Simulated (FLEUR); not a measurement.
# Magnetic state of GdO from several starts, part 3 of 3

Does GdO prefer parallel or opposed moments?

FLEUR MaX-R8.1; PBE with U = 6 eV on Gd f; all-electron FLAPW, Dirac cores, scalar-relativistic bands.

So far, largest spin moment in the muffin-tin sphere (μB): step 2 (order 1, typed as ferro +) 7.32; step 3 (order 2, typed as antiferro q=(0,0,1/2) +-) 7.17; step 4 (order 3, typed as antiferro q=(0,1/2,1/2) +-) 7.05.

**6. Spin–orbit coupling, moments along [001]**

Level of this step: PBE with U = 6 eV on Gd f; all-electron FLAPW, Dirac cores, scalar-relativistic bands with spin-orbit coupling (FLEUR).

Spin–orbit coupling ties the spins to the lattice and lets orbital moments form.

A new self-consistent run of the start ferro +; the cell is turned so that this axis lies along z. Here n_mmp_mat seeds f states of whole m by Hund's three rules. The k list default-1 (kpts.xml, not shown) is a Γ-centred 8×8×8 mesh.

inp.xml reads:

```
<?xml version="1.0" encoding="UTF-8" standalone="no"?>
<fleurInput fleurInputVersion="0.39">
   <comment>
      GdO
   </comment>
   <calculationSetup>
      <cutoffs Kmax="3.85" Gmax="11.6" GmaxXC="11.6" numbands="64"/>
      <scfLoop itmax="130" minDistance="0.0001" maxIterBroyd="15" imix="Anderson" alpha="0.05" precondParam="0.0" spinf="2.0" sdNocoIR="T"/>
      <coreElectrons ctail="T" frcor="F" kcrel="0" coretail_lmax="0"/>
      <xcFunctional name="pbe" relativisticCorrections="F"/>
      <magnetism jspins="2"/>
      <soc l_soc="T" theta="0.0" phi="0.0" spav="F"/>
      <expertModes spex="0" secvar="F"/>
      <geometryOptimization l_f="F" forcealpha="1.0" forcemix="BFGS" epsdisp="0.00001" epsforce="0.00001"/>
      <ldaU l_linMix="F" mixParam="0.05" spinf="1.0"/>
   </calculationSetup>
   <cell>
      <bzIntegration valenceElectrons="24.0" mode="hist" fermiSmearingEnergy="0.00110248">
         <kPointListSelection listName="default-1"/>
         <xi:include xmlns:xi="http://www.w3.org/2001/XInclude" href="kpts.xml"> </xi:include>
      </bzIntegration>
      <xi:include xmlns:xi="http://www.w3.org/2001/XInclude" href="sym.xml"> </xi:include>
      <bulkLattice scale="1.0">
         <bravaisMatrix>
            <row-1>    0.0000000000000000    -5.1022605364200002     5.1022605364200002</row-1>
            <row-2>    5.1022605364200002    -5.1022605364200002     0.0000000000000000</row-2>
            <row-3>    5.1022605364200002     0.0000000000000000     5.1022605364200002</row-3>
         </bravaisMatrix>
      </bulkLattice>
   </cell>
   <atomSpecies>
      <species name="Gadolinium7.000" element="Gd" atomicNumber="64">
         <mtSphere radius="2.75" gridPoints="909" logIncrement="0.015"/>
         <atomicCutoffs lmax="10" lnonsphr="8"/>
         <electronConfig flipSpins="F">
            <coreConfig>(1s1/2) (2s1/2) (2p1/2) (2p3/2) (3s1/2) (3p1/2) (3p3/2) (4s1/2) (3d3/2) (3d5/2) (4p1/2) (4p3/2) (4d3/2) (4d5/2)</coreConfig>
            <valenceConfig>(5s1/2) (5p1/2) (5p3/2) (6s1/2) (4f5/2) (4f7/2) (5d3/2) (5d5/2)</valenceConfig>
            <stateOccupation state="(4f5/2)" spinUp="2.5" spinDown="0.5"/>
            <stateOccupation state="(4f7/2)" spinUp="4.0" spinDown="0.0"/>
            <stateOccupation state="(5d3/2)" spinUp="0.4" spinDown="0.0"/>
            <stateOccupation state="(5d5/2)" spinUp="0.6" spinDown="0.0"/>
         </electronConfig>
         <energyParameters s="6" p="6" d="5" f="4"/>
         <ldaU l="3" U="6.0" J="0.0" l_amf="F"/>
         <lo type="SCLO" l="0" n="5" eDeriv="0"/>
         <lo type="SCLO" l="1" n="5" eDeriv="0"/>
      </species>
      <species name="Oxygen (O)" element="O" atomicNumber="8">
         <mtSphere radius="1.56" gridPoints="517" logIncrement="0.021"/>
         <atomicCutoffs lmax="6" lnonsphr="4"/>
         <electronConfig flipSpins="F">
            <coreConfig>(1s1/2)</coreConfig>
            <valenceConfig>(2s1/2) (2p1/2) (2p3/2)</valenceConfig>
            <stateOccupation state="(2p1/2)" spinUp="0.666667" spinDown="0.666667"/>
            <stateOccupation state="(2p3/2)" spinUp="1.333333" spinDown="1.333333"/>
         </electronConfig>
         <energyParameters s="2" p="2" d="3" f="4"/>
      </species>
   </atomSpecies>
   <atomGroups>
      <atomGroup species="Gadolinium7.000">
         <relPos label="                   1">.0000000000 .0000000000 .0000000000</relPos>
         <force calculate="T" relaxXYZ="TTT"/>
      </atomGroup>
      <atomGroup species="Oxygen (O)">
         <relPos label="                   2">1.000/4.000 1.000/4.000 1.000/4.000</relPos>
         <force calculate="T" relaxXYZ="TTT"/>
      </atomGroup>
   </atomGroups>
   <output dos="F" band="F" slice="F">
      <bandDOS minEnergy="-.5*Htr" maxEnergy="0.5*Htr" sigma="0.015" storeEVData="T"/>
      <plotting iplot="0" polar="F">
         <plot TwoD="T" vec1="  1.0  0.0  0.0" vec2="  0.0  1.0  0.0" vec3="  0.0  0.0  1.0" zero="  0.0  0.0  0.0" file="plot"/>
      </plotting>
      <moessbauerParams electricFieldGradient="F" isomerShift="F" coreHyperfine="F" valenceHyperfine="F"/>
   </output>
</fleurInput>
```

crystal.txt reads:

```
GdO
&input film=F cartesian=F /
0.00000000000  -2.70000000000  2.70000000000
2.70000000000  -2.70000000000  0.00000000000
2.70000000000  0.00000000000  2.70000000000
1.8897261246
1.0 1.0 1.0

2
64 0.00000000000  0.00000000000  0.00000000000 : 7.000
8 0.25000000000  0.25000000000  0.25000000000

&soc 0.0000000 0.0000000 /
&kpt div1=8 div2=8 div3=8 gamma=T /
```

Started as:

```
$ OMP_NUM_THREADS=1 inpgen -f crystal.txt > inpgen.log  # inp.xml is then edited as shown
$ OMP_NUM_THREADS=1 mpirun -n 4 fleur_MPI > fleur.log
```

The log of the run:

```text
[banner, memory and clock lines left out]
Welcome to FLEUR        (www.flapw.de)
      MaX-Release 8.1          (www.max-centre.eu)

 ========== k-point set info ==========
 Selected k-point list: default-1
 k-point list type: mesh
 0 x 0 x 0
 Number of k points: 136

 [... set-up left out ...]
 Iteration:     1   Distance:      25.46402569 me/bohr^3
 Iteration:     2   Distance:      24.36133347 me/bohr^3
 Iteration:     3   Distance:      17.04114860 me/bohr^3
 Iteration:     4   Distance:      15.01621769 me/bohr^3
 Iteration:     5   Distance:       2.42480789 me/bohr^3
 Iteration:     6   Distance:       1.59178022 me/bohr^3
 Iteration:     7   Distance:       0.97430291 me/bohr^3
 Iteration:     8   Distance:       0.35518989 me/bohr^3
 Iteration:     9   Distance:       0.23904070 me/bohr^3
 Iteration:    10   Distance:       0.09016492 me/bohr^3
 Iteration:    11   Distance:       0.01960384 me/bohr^3
 Iteration:    12   Distance:       0.01371956 me/bohr^3
 Iteration:    13   Distance:       0.00910104 me/bohr^3
 Iteration:    14   Distance:       0.00218040 me/bohr^3
 Iteration:    15   Distance:       0.00204601 me/bohr^3
 Iteration:    16   Distance:       0.00196508 me/bohr^3
 Iteration:    17   Distance:       0.00095700 me/bohr^3
 Iteration:    18   Distance:       0.00022980 me/bohr^3
 Iteration:    19   Distance:       0.00016659 me/bohr^3
 Iteration:    20   Distance:       0.00004532 me/bohr^3

 ********************************************************************
 Run finished successfully
 Stop message:
   all done
 ********************************************************************

--- out.xml (last complete iteration) ---
<iteration numberForCurrentRun="   20" overallNumber="   20">
         [... left out ...]
         <bandgap value="0.0000000000" units="eV"/>
         <sumValenceSingleParticleEnergies value="-5.0000727152" units="Htr"/>
         <FermiEnergy value="0.3294902229" units="Htr"/>
         [... left out ...]
         <magneticMomentsInMTSpheres units="muBohr">
            <globalMagMoment atomType="1" vec="0.00000   0.00000   7.31197"/>
            <globalMagMoment atomType="2" vec="0.00000   0.00000   0.01407"/>
         </magneticMomentsInMTSpheres>
         <orbitalMomentsInMTSpheres units="muBohr">
            <globalMagMoment atomType="1" vec="0.00000   0.00000  -0.01466"/>
            <globalMagMoment atomType="2" vec="0.00000   0.00000  -0.00054"/>
         </orbitalMomentsInMTSpheres>
         [... left out ...]
         <totalEnergy value="   -11355.9329459515" units="Htr">
            <sumOfEigenvalues value="    -6981.5819427063">
               <coreElectrons value="-6976.5818699912"/>
               <valenceElectrons value="-5.0000727152"/>
            </sumOfEigenvalues>
         [... left out ...]
            <freeEnergy value="-11355.9330213516"/>
            <extrapolationTo0K value="-11355.9329836516"/>
         </totalEnergy>
         [... left out ...]
         <ldaUDensityMatrixConvergence>
            <distance spin="1" distance="0.000000"/>
            <distance spin="2" distance="0.000000"/>
         </ldaUDensityMatrixConvergence>
         <densityConvergence units="me/bohr^3">
            <chargeDensity spin="1" distance="0.0000301798"/>
            <chargeDensity spin="2" distance="0.0000195174"/>
            <overallChargeDensity distance="0.0000453232"/>
            <spinDensity distance="0.0000230068"/>
         </densityConvergence>
      </iteration>
```

Wall time 87 s (4 MPI ranks of Intel Xeon Platinum 8375C at 2.90GHz (Ice Lake), shared host); peak memory 0.47 GiB; 5.8 min of CPU time.

This step gave:

| Quantity | Value |
| --- | --- |
| free energy | -309010.6796 eV |
| program's band gap on this mesh (in a metal only a level spacing) | 0 eV |
| magnetization | 7.929 μB |
| final state | ferromagnetic |
| largest moment | 7.312 μB |
| orbital moment along the spin | -0.01466 μB |

Orbital moment in the sphere, along the spin axis by atom:

| atom | orbital moment in the sphere, along the spin axis (μB) |
| --- | --- |
| Gd1 | -0.0147 |
| O2 | -0.0005 |

**7. Results**

```yaml
lowest_state_found: ferromagnetic (typed ferro +)
largest_site_spin_moment: 7.32 μB
next_finished_state: antiferromagnetic, 33.8 meV a seeded atom higher
orbital_moment_on_the_atom_of_largest_spin_along_its_spin_spin_orbit_run: -0.0147 μB
spin_plus_orbital_moment: Gd 7.30 μB
```

The lowest state found is ferromagnetic, reached from the start ferro +, with moments up to 7.32 μB. The next finished state costs 34 meV a seeded atom. The shell is near half filling, where Hund's rules give no orbital moment. Only 3 starts were tried; other patterns of signs, canted and longer-period orders were not. The f shell is half filled, so the spin-only picture is fair.

[Logs and program files are shortened in this print: banners, set-up blocks, solver, clock and traceback lines can be left out without a mark of their own.]

[Logs are printed without paths, hosts, clocks, repeated set-up lines and the standing remarks that a program may print on its own settings, such as how far it seeks lower states.]

[Hosts, paths, dates, database ids (printed as entryN), source tags and the programs' standing remarks are cut or masked in the printed files.]

[Where a cell is said to come from a database of computed structures, the database is the Materials Project.]
